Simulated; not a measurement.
**AlH3 (Fd-3m): V_H, q = −1**

How does the lattice of AlH3 (Fd-3m) respond to V_H at charge −1, and which states lie at the filling edge? The model is a cell of 64 host atoms with 1 H taken out.

Method: plane-wave PAW DFT, PBEsol; relaxation and single points of a defect supercell at fixed charge in a uniform background.

Report form: the programs' logs are mostly left out.

**1. The structure**

The cell holds 63 atoms: 16 Al and 47 H. Its edges and angles: a = 9.021 Å, b = 9.021 Å, c = 9.021 Å, α = 90.0°, β = 90.0°, γ = 90.0°. It derives from AlH3 (space group Fd-3m). Nearest the centre at fractional (0.500, 0.697, 0.500): Al6 at 1.72 Å, Al16 at 1.72 Å, H63 at 2.36 Å, H47 at 2.36 Å, H41 at 2.36 Å, H57 at 2.36 Å, H20 at 2.51 Å, H33 at 2.51 Å. The cell carries charge −1.

The host's dielectric constants go in as inputs: 3.61 for the electrons alone, 7.73 with the ions, from a response run on this crystal (DFPT, PBEsol) at that run's own cell.

The cell's shortest repeat is 9.0 Å.

**2. Geometry, PBEsol**

Each atom starts 0.05 Å or so off its site in a random direction: a symmetric start keeps its symmetry, and would miss off-centre moves and Jahn–Teller distortions. Forces are taken at one point at (¼, ¼, ¼). The cell holds 1 electron more than the neutral one, with a uniform background that keeps it neutral on the whole.

The input, qm1.relax/input.yaml:

```yaml
crystal:
  lattice:
    - [9.02102757, 0.0, 0.0]
    - [0.0, 9.02102757, 0.0]
    - [0.0, 0.0, 9.02102757]
  atoms:
    - { symbol: Al, position: [0.125, 0.375, 0.875] }
    - { symbol: Al, position: [0.125, 0.875, 0.375] }
    - { symbol: Al, position: [0.625, 0.375, 0.375] }
    - { symbol: Al, position: [0.625, 0.875, 0.875] }
    - { symbol: Al, position: [0.375, 0.125, 0.875] }
    - { symbol: Al, position: [0.375, 0.625, 0.375] }
    - { symbol: Al, position: [0.875, 0.125, 0.375] }
    - { symbol: Al, position: [0.875, 0.625, 0.875] }
    - { symbol: Al, position: [0.375, 0.375, 0.625] }
    - { symbol: Al, position: [0.375, 0.875, 0.125] }
    - { symbol: Al, position: [0.875, 0.375, 0.125] }
    - { symbol: Al, position: [0.875, 0.875, 0.625] }
    - { symbol: Al, position: [0.125, 0.125, 0.625] }
    - { symbol: Al, position: [0.125, 0.625, 0.125] }
    - { symbol: Al, position: [0.625, 0.125, 0.125] }
    - { symbol: Al, position: [0.625, 0.625, 0.625] }
    - { symbol: H, position: [0.0, 0.0, 0.30329928] }
    - { symbol: H, position: [0.0, 0.5, 0.80329928] }
    - { symbol: H, position: [0.5, 0.0, 0.80329928] }
    - { symbol: H, position: [0.5, 0.5, 0.30329928] }
    - { symbol: H, position: [0.0, 0.0, 0.69670072] }
    - { symbol: H, position: [0.0, 0.5, 0.19670072] }
    - { symbol: H, position: [0.5, 0.0, 0.19670072] }
    - { symbol: H, position: [0.5, 0.5, 0.69670072] }
    - { symbol: H, position: [0.0, 0.30329928, 0.0] }
    - { symbol: H, position: [0.0, 0.80329928, 0.5] }
    - { symbol: H, position: [0.5, 0.30329928, 0.5] }
    - { symbol: H, position: [0.5, 0.80329928, 0.0] }
    - { symbol: H, position: [0.0, 0.19670072, 0.5] }
    - { symbol: H, position: [0.0, 0.69670072, 0.0] }
    - { symbol: H, position: [0.5, 0.19670072, 0.0] }
    - { symbol: H, position: [0.30329928, 0.0, 0.0] }
    - { symbol: H, position: [0.30329928, 0.5, 0.5] }
    - { symbol: H, position: [0.80329928, 0.0, 0.5] }
    - { symbol: H, position: [0.80329928, 0.5, 0.0] }
    - { symbol: H, position: [0.19670072, 0.0, 0.5] }
    - { symbol: H, position: [0.19670072, 0.5, 0.0] }
    - { symbol: H, position: [0.69670072, 0.0, 0.0] }
    - { symbol: H, position: [0.69670072, 0.5, 0.5] }
    - { symbol: H, position: [0.25, 0.25, 0.94670072] }
    - { symbol: H, position: [0.25, 0.75, 0.44670072] }
    - { symbol: H, position: [0.75, 0.25, 0.44670072] }
    - { symbol: H, position: [0.75, 0.75, 0.94670072] }
    - { symbol: H, position: [0.25, 0.25, 0.55329928] }
    - { symbol: H, position: [0.25, 0.75, 0.05329928] }
    - { symbol: H, position: [0.75, 0.25, 0.05329928] }
    - { symbol: H, position: [0.75, 0.75, 0.55329928] }
    - { symbol: H, position: [0.25, 0.44670072, 0.75] }
    - { symbol: H, position: [0.25, 0.94670072, 0.25] }
    - { symbol: H, position: [0.75, 0.44670072, 0.25] }
    - { symbol: H, position: [0.75, 0.94670072, 0.75] }
    - { symbol: H, position: [0.25, 0.05329928, 0.75] }
    - { symbol: H, position: [0.25, 0.55329928, 0.25] }
    - { symbol: H, position: [0.75, 0.05329928, 0.25] }
    - { symbol: H, position: [0.75, 0.55329928, 0.75] }
    - { symbol: H, position: [0.44670072, 0.25, 0.75] }
    - { symbol: H, position: [0.44670072, 0.75, 0.25] }
    - { symbol: H, position: [0.94670072, 0.25, 0.25] }
    - { symbol: H, position: [0.94670072, 0.75, 0.75] }
    - { symbol: H, position: [0.05329928, 0.25, 0.75] }
    - { symbol: H, position: [0.05329928, 0.75, 0.25] }
    - { symbol: H, position: [0.55329928, 0.25, 0.25] }
    - { symbol: H, position: [0.55329928, 0.75, 0.75] }
  host:
    repeats: [1, 1, 1]
    atoms:
      - { symbol: Al, position: [0.125, 0.375, 0.875] }
      - { symbol: Al, position: [0.125, 0.875, 0.375] }
      # ... 62 more atoms of the perfect host
total_charge: -1
basis:
  ecutwfc: 420
  xc_grid: 2
hamiltonian:
  xc: pbesol
kpoints:
  mp_grid: { grid: [1, 1, 1], shift: [0.25, 0.25, 0.25] }
scf:
  occupations: { method: fixed }
  max_iter: 80
output:
  forces: true
  charged_corrections:
    epsilon: 3.61
    static_epsilon: 7.73
    defect_position: [0.5, 0.696701, 0.5]
relax:
  f_tol: 0.02
  max_steps: 80
  random_displacement: { amplitude: 0.05, seed: 2678 }
checkpoint:
  write: "../qm1.relax.run"
  compress: false
  write_wavefunctions: true
  write_every: 100000
```

Started as:

```console
> dft run input.yaml --threads 4 --pin off --max-ram 7536MiB --backend cpu --events-out ev --progress --plain --runs-dir out
```

Wall time 20 s (4 threads of Arm Neoverse V1, shared host); peak memory 0.77 GiB; 74 s of CPU time.

Relaxation path:

```tsv
step	energy less that of the first step (eV)	largest force component (eV/Å)
1	0.0000	1.9476
2	-1.0718	0.9553
3	-1.2558	0.8745
4	-1.3592	0.0856
5	-1.3559	0.0991
6	-1.3668	0.0261
7	-1.3672	0.0247
8	-1.3679	0.0030
```

Relaxation step 5 was tried and not accepted.

The atoms that moved most (Å, from the sites as typed, ahead of the random displacement, the mean shift of all atoms taken out):

```tsv
atom	dx	dy	dz	length
Al6	0.192	0.071	0.192	0.281
Al16	-0.184	0.058	-0.185	0.267
H53	0.092	0.130	0.094	0.185
H55	-0.073	0.131	-0.073	0.167
H39	0.065	-0.082	0.025	0.108
H24	0.023	-0.080	0.065	0.106
H41	0.054	0.054	0.053	0.093
H57	0.054	0.052	0.052	0.091
```

The largest force component ends at 0.0030 eV/Å, within the tolerance of 0.02 eV/Å. The energy fell by 1.37 eV, counted from the randomly displaced start.

The atoms nearest to the centre after the run:

```tsv
atom	distance (Å)
Al6	1.449
Al16	1.453
H41	2.308
H57	2.314
H63	2.317
H47	2.323
H33	2.599
H20	2.604
H24	2.609
H39	2.614
```

**3. Single point on the relaxed structure**

Defect states can disperse in a cell of this size, so the energy is taken again at a 2×2×2 shifted mesh, on the relaxed structure. This run also reports how far each state near the gap is spread.

The sampling is now a 2×2×2 shifted mesh.

The input, qm1.point/input.yaml:

```yaml
crystal:
  checkpoint: "../qm1.relax.run"
  host: checkpoint
total_charge: -1
basis:
  ecutwfc: 420
  xc_grid: 2
hamiltonian:
  xc: pbesol
kpoints:
  mp_grid: { grid: [2, 2, 2], shift: [0.5, 0.5, 0.5] }
scf:
  occupations: { method: fermi_dirac, width: 0.01 }
  max_iter: 80
output:
  forces: true
  eigenvalues: true
  charged_corrections:
    epsilon: 3.61
    static_epsilon: 7.73
    defect_position: [0.5, 0.696701, 0.5]
  eigenstates: { localisation: true }
  populations: true
  band_densities: [{ bands: [v1, v1] }, { bands: [c1, c1] }]
  write_density: true
  write_potential: true
  volumetric_format: npy
  elf: true
checkpoint:
  read: "../qm1.relax.run"
  write: "../qm1.point.run"
  compress: false
  write_wavefunctions: false
  write_every: 100000
```

Elapsed: 19 s, on 4 threads; peak memory 1.7 GiB.

Under PBEsol at a 2×2×2 shifted mesh the largest force component on this structure is 0.07 eV/Å.

States next to the filling edge at the first k-point, on the run's own zero (eigenstates.tsv). The participation number counts the atoms that a state is spread over, of 63; bands count from 0.

```tsv
spin	band	energy (eV)	occupation	participation	largest share on	share
both	42	-1.312	2.00	37.7	H60	0.05
both	43	-1.077	2.00	37.5	H22	0.05
both	44	-0.954	2.00	35.3	H62	0.05
both	45	-0.703	2.00	36.4	H30	0.07
both	46	-0.562	2.00	37.1	H24	0.04
both	47	1.000	2.00	11.1	Al6	0.19
both	48	3.224	0.00	48.7	Al13	0.04
both	49	3.229	0.00	52.2	Al8	0.05
both	50	3.293	0.00	48.0	Al16	0.04
both	51	3.548	0.00	37.6	Al5	0.05
both	52	3.635	0.00	45.9	Al9	0.04
```

Under PBEsol at the first k-point of a 2×2×2 shifted mesh, the highest filled state is spread over 11 of 63 atoms, and the lowest empty one, 2.22 eV above it, is spread over 49 of 63 atoms.

Löwdin populations of the atoms near the centre, and their excess over far atoms of the same element, which can also hold differences between inequivalent host sites (the log counts sites from 0):

```tsv
atom	distance from the centre (Å)	electrons	excess
Al6	1.45	2.626	0.285
Al16	1.45	2.629	0.287
H41	2.31	1.203	-0.004
H57	2.31	1.203	-0.004
H63	2.32	1.202	-0.006
H47	2.32	1.202	-0.006
H33	2.60	1.187	-0.020
H20	2.60	1.187	-0.020
```

Smooth density of the highest filled band in the bc plane at fractional x = 0.500, through the centre, with atoms of H within 0.45 Å of it.

Values in Å⁻³, 13 rows by 16 columns, each cell a mean:
```
0.00 0.00 0.00 0.00 0.00 0.00 0.00 0.00 0.00 0.00 0.00 0.00 0.01 0.01 0.00 0.00
0.00 0.00 0.00 0.00 0.00 0.00 0.00 0.00 0.00 0.00 0.00 0.00 0.01 0.01 0.00 0.00
0.00 0.00 0.00 0.00 0.00 0.00 0.01 0.01 0.01 0.00 0.00 0.01 0.01 0.01 0.00 0.00
0.00 0.00 0.00 0.00 0.00 0.00 0.02 0.05 0.04 0.00 0.00 0.00 0.01 0.00 0.00 0.00
0.00 0.00 0.00 0.00 0.00 0.00 0.01 0.02 0.01 0.02 0.04 0.03 0.01 0.00 0.00 0.00
0.00 0.00 0.00 0.00 0.01 0.00 0.00 0.00 0.02 0.10 0.17 0.12 0.04 0.01 0.00 0.00
0.00 0.00 0.00 0.01 0.02 0.02 0.00 0.00 0.04 0.14 0.23 0.16 0.06 0.01 0.00 0.00
0.00 0.00 0.00 0.00 0.00 0.00 0.00 0.00 0.01 0.07 0.13 0.10 0.04 0.01 0.00 0.00
0.00 0.00 0.00 0.00 0.00 0.00 0.01 0.04 0.02 0.01 0.02 0.02 0.01 0.00 0.00 0.00
0.00 0.00 0.00 0.00 0.00 0.00 0.01 0.04 0.03 0.00 0.00 0.00 0.01 0.01 0.00 0.00
0.00 0.00 0.00 0.00 0.00 0.00 0.00 0.01 0.01 0.00 0.00 0.01 0.01 0.01 0.00 0.00
0.00 0.00 0.00 0.00 0.00 0.00 0.00 0.00 0.00 0.00 0.00 0.00 0.00 0.00 0.00 0.00
0.00 0.00 0.00 0.00 0.00 0.00 0.00 0.00 0.00 0.00 0.00 0.00 0.01 0.01 0.00 0.00
```
Columns run along b (9.0 Å), rows up along c (9.0 Å). Atoms in or near the plane, at fractional coordinates: H at (0.00, 0.80), H at (0.49, 0.30), H at (0.00, 0.20), H at (0.49, 0.70), H at (0.30, 0.50), H at (0.81, 0.00), H at (0.20, 0.00), H at (0.76, 0.25), H at (0.75, 0.75).

Smooth density of the lowest empty band in the bc plane at fractional x = 0.500, through the centre, with atoms of H within 0.45 Å of it.

Values in units of 1e-3 Å⁻³, 13 rows by 16 columns, each cell a mean:
```
1.7 2.8 5.5 7.1 2.9 1.0 0.4 0.3 0.2 0.2 0.3 0.5 1.2 1.1 0.3 0.8
2.9 3.4 5.7 5.9 3.2 1.2 0.5 0.3 0.3 0.3 0.3 0.4 0.7 1.0 1.0 1.9
6.2 1.5 1.9 2.5 1.8 1.0 0.7 0.6 0.5 0.6 0.6 0.7 1.6 2.2 2.5 5.2
1.9 0.7 0.7 1.5 2.3 2.5 2.4 2.8 2.7 2.2 2.0 1.3 1.7 1.9 2.1 2.4
0.9 0.7 0.9 1.6 3.3 4.8 4.3 2.4 1.6 2.5 2.6 1.3 0.8 1.1 1.2 1.1
0.7 0.6 0.7 1.4 4.1 5.8 3.9 1.7 0.5 1.0 1.1 0.6 0.6 0.8 0.9 0.8
0.6 0.6 0.6 1.4 7.1 8.1 2.9 1.5 1.1 1.4 1.1 0.4 0.5 0.8 0.9 0.8
0.8 0.7 0.9 1.9 4.6 6.0 3.8 1.7 1.5 2.9 2.6 1.1 0.7 1.0 1.1 1.0
0.9 0.6 0.7 1.9 4.7 6.7 5.5 4.0 3.4 3.8 3.3 1.6 1.3 1.7 1.9 1.6
1.7 0.7 0.9 1.0 2.2 3.4 3.3 3.6 3.1 2.2 1.9 1.6 2.8 3.4 3.6 3.3
3.8 3.6 5.0 3.5 1.3 0.8 0.9 0.7 0.6 0.7 0.7 0.7 1.6 2.9 3.8 4.1
2.4 5.7 7.4 5.2 1.8 0.5 0.3 0.3 0.2 0.3 0.3 0.3 0.5 1.1 1.3 1.1
1.5 2.6 3.7 4.4 1.3 0.4 0.3 0.2 0.2 0.2 0.3 0.5 1.6 1.7 0.4 0.6
```
Columns run along b (9.0 Å), rows up along c (9.0 Å). Atoms in or near the plane, at fractional coordinates: H at (0.00, 0.80), H at (0.49, 0.30), H at (0.00, 0.20), H at (0.49, 0.70), H at (0.30, 0.50), H at (0.81, 0.00), H at (0.20, 0.00), H at (0.76, 0.25), H at (0.75, 0.75).

Valence density in the bc plane at fractional x = 0.500, through the centre, with atoms of H within 0.45 Å of it. It is the smooth field of the valence electrons, not physical close to the nuclei.

Ten steps, logarithmic in the rise over the least value, from '_' (0.0 e/Å³) to '@' (1.6 e/Å³), each cell a mean:
```
--==++##%%@@**==::______________..--++##@@%%**==--
====++******++--..______________..::==******++++==
****++++++++==::....____________..::--==++++++++**
%%##**++======--::......::......::--==++++==++**%%
@@%%**====++++==--::----==----::--==++**++++++**@@
%%**++==++****++======**##**==--==++####**====++##
++==----==++**++====**%%@@%%**====++**##++==--==++
::::::::--==++++==++**%%@@%%**++++++++++==--::::::
..__....::--======++++**####**++++++====--::......
________..--==++++++++++++++++++++++==--::..______
________::==**####**++====++++******++--::..______
______..::==##@@@@##++======++******++==::..______
________::==##%%%%##++======++******++--::..______
________..--++******++==++++++****++++--::..______
______....--==++++++++******++++++++==--::....____
........::--======++**##%%##**++++++++==--::......
----::::--++++++==++**%%@@%%**++==++****++--::----
**++==--==******++==++##%%##++====++####**======**
@@##++==++****++==--==++++++------++******++++**%%
@@%%**++==++++==--::::::--::::..::--==++++++++**%%
##**++++======--::..........__....::--====++++**##
++++++++++++==--..______________..::--++++++++++++
====++**####**--::______________..::==######**====
--==++##@@@@##==::______________..--++%%@@%%**==--
```
Columns run along b (9.0 Å), rows up along c (9.0 Å). Atoms in or near the plane, at fractional coordinates: H at (0.00, 0.80), H at (0.49, 0.30), H at (0.00, 0.20), H at (0.49, 0.70), H at (0.30, 0.50), H at (0.81, 0.00), H at (0.20, 0.00), H at (0.76, 0.25), H at (0.75, 0.75).

**4. One more run at this charge**

The same structure is run with another model, to see what that does to the forces and levels; the change is named below.

The input, qm1.try0/input.yaml:

```yaml
crystal:
  lattice:
    - [9.02102757, 0.0, 0.0]
    - [0.0, 9.02102757, 0.0]
    - [0.0, 0.0, 9.02102757]
  atoms:
    - { symbol: Al, position: [0.12468069, 0.37523849, 0.87475732] }
    - { symbol: Al, position: [0.12889198, 0.87410168, 0.37652974] }
[... 3 atom lines left out ...]
    - { symbol: Al, position: [0.39618375, 0.63267227, 0.39545] }
[... 9 atom lines left out ...]
    - { symbol: Al, position: [0.60446045, 0.63124201, 0.60366615] }
[... 3 atom lines left out ...]
    - { symbol: H, position: [0.49788786, 0.49205129, 0.29650176] }
[... 3 atom lines left out ...]
    - { symbol: H, position: [0.50245622, 0.49087446, 0.70309415] }
[... 8 atom lines left out ...]
    - { symbol: H, position: [0.29708875, 0.49222904, 0.49729567] }
[... 5 atom lines left out ...]
    - { symbol: H, position: [0.70380544, 0.49067963, 0.50189142] }
[... 1 atom line left out ...]
    - { symbol: H, position: [0.2558063, 0.75578993, 0.45176656] }
[... 5 atom lines left out ...]
    - { symbol: H, position: [0.7471798, 0.75247685, 0.54584596] }
[... 5 atom lines left out ...]
    - { symbol: H, position: [0.26010117, 0.56744326, 0.25959965] }
[... 1 atom line left out ...]
    - { symbol: H, position: [0.74175802, 0.56764819, 0.74108812] }
[... 1 atom line left out ...]
    - { symbol: H, position: [0.45254898, 0.75560183, 0.25493343] }
[... 5 atom lines left out ...]
    - { symbol: H, position: [0.54667618, 0.75265168, 0.74625844] }
  host:
    repeats: [1, 1, 1]
    atoms:
      - { symbol: Al, position: [0.125, 0.375, 0.875] }
      - { symbol: Al, position: [0.125, 0.875, 0.375] }
      # ... 62 more atoms of the perfect host
total_charge: -1
basis:
  ecutwfc: 420
  xc_grid: 2
hamiltonian:
  xc: pbesol
  pseudopotentials: { kind: paw, source: dft }
kpoints:
  mp_grid: { grid: [1, 1, 1], shift: [0.0, 0.0, 0.0] }
scf:
  occupations: { method: fixed }
  max_iter: 80
output:
  forces: true
  eigenvalues: true
  charged_corrections:
    epsilon: 3.61
    static_epsilon: 7.73
    defect_position: [0.5, 0.696701, 0.5]
```

Elapsed: 3.6 s, on 4 threads; peak memory 0.69 GiB.

The change under test: kpoints.mp_grid.shift = [0.0, 0.0, 0.0] (was [0.25, 0.25, 0.25]) and hamiltonian.pseudopotentials = {"kind": "paw", "source": "dft"}. Keys that steer the run, such as step limits, occupations and the start, can differ too, as the input shows.

With another functional, other potentials or another cell content the total energies don't compare. The largest force component is 0.156 eV/Å, against 0.003 at the end of the first run.

**5. Results**

```json
{
 "charge": "−1",
 "total moment": "none, the run has no spin polarisation",
 "energy gained in the first finished relaxation of this state as set up": "1.37 eV, from the randomly displaced start",
 "largest displacement from the ideal sites": "0.28 Å",
 "atoms nearest to the centre": "Al 1.45, Al 1.45, H 2.31, H 2.31, H 2.32, H 2.32 Å",
 "correction by place-levels, image charge and alignment (PBEsol)": "0.22 eV",
 "highest filled state at the first k-point": "spread over 11 of 63 atoms",
 "lowest empty state at the first k-point": "2.22 eV above it, spread over 49 of 63 atoms"
}
```

At charge −1 the cell relaxes by 1.37 eV from its start (a figure that depends in part on that start) in its first finished relaxation; after the last one (PBEsol) atoms stand up to 0.28 Å from the ideal sites; at the first k-point the highest filled state is spread over 11 of 63 atoms and the lowest empty one lies 2.22 eV above it. place-levels (PBEsol) holds charge −1 at 0 μB, and puts (0/−1) at 1.71 eV (no change of the lowest state) above the valence top, with a gap of 2.94 eV. The energy fell by 1.368 eV from the randomly displaced start; against the sites as typed, Al6 ends farthest off, by 0.28 Å, once the mean shift is taken out. Against a neutral run at the same places, place-levels reads the difference in charge as narrow (1.48 Å where it is widest against the cell, wide from 1.56 Å); the carrier so read can be that of either run. Limits: PBEsol makes the gap too small and tends to spread out bound carriers.

[Logs are printed without paths, hosts, clocks, repeated set-up lines and the standing remarks that a program may print on its own settings, such as how far it seeks lower states.]

[Hosts, paths, dates, database ids (printed as entryN), source tags and the programs' standing remarks are cut or masked in the printed files.]

[A defect's name tells the site on which it was built; relaxed atoms can leave that site.]

[For some hosts the program warned that the k-mesh of the response run may be too coarse for force constants and the static dielectric constant; such warnings are not shown here.]
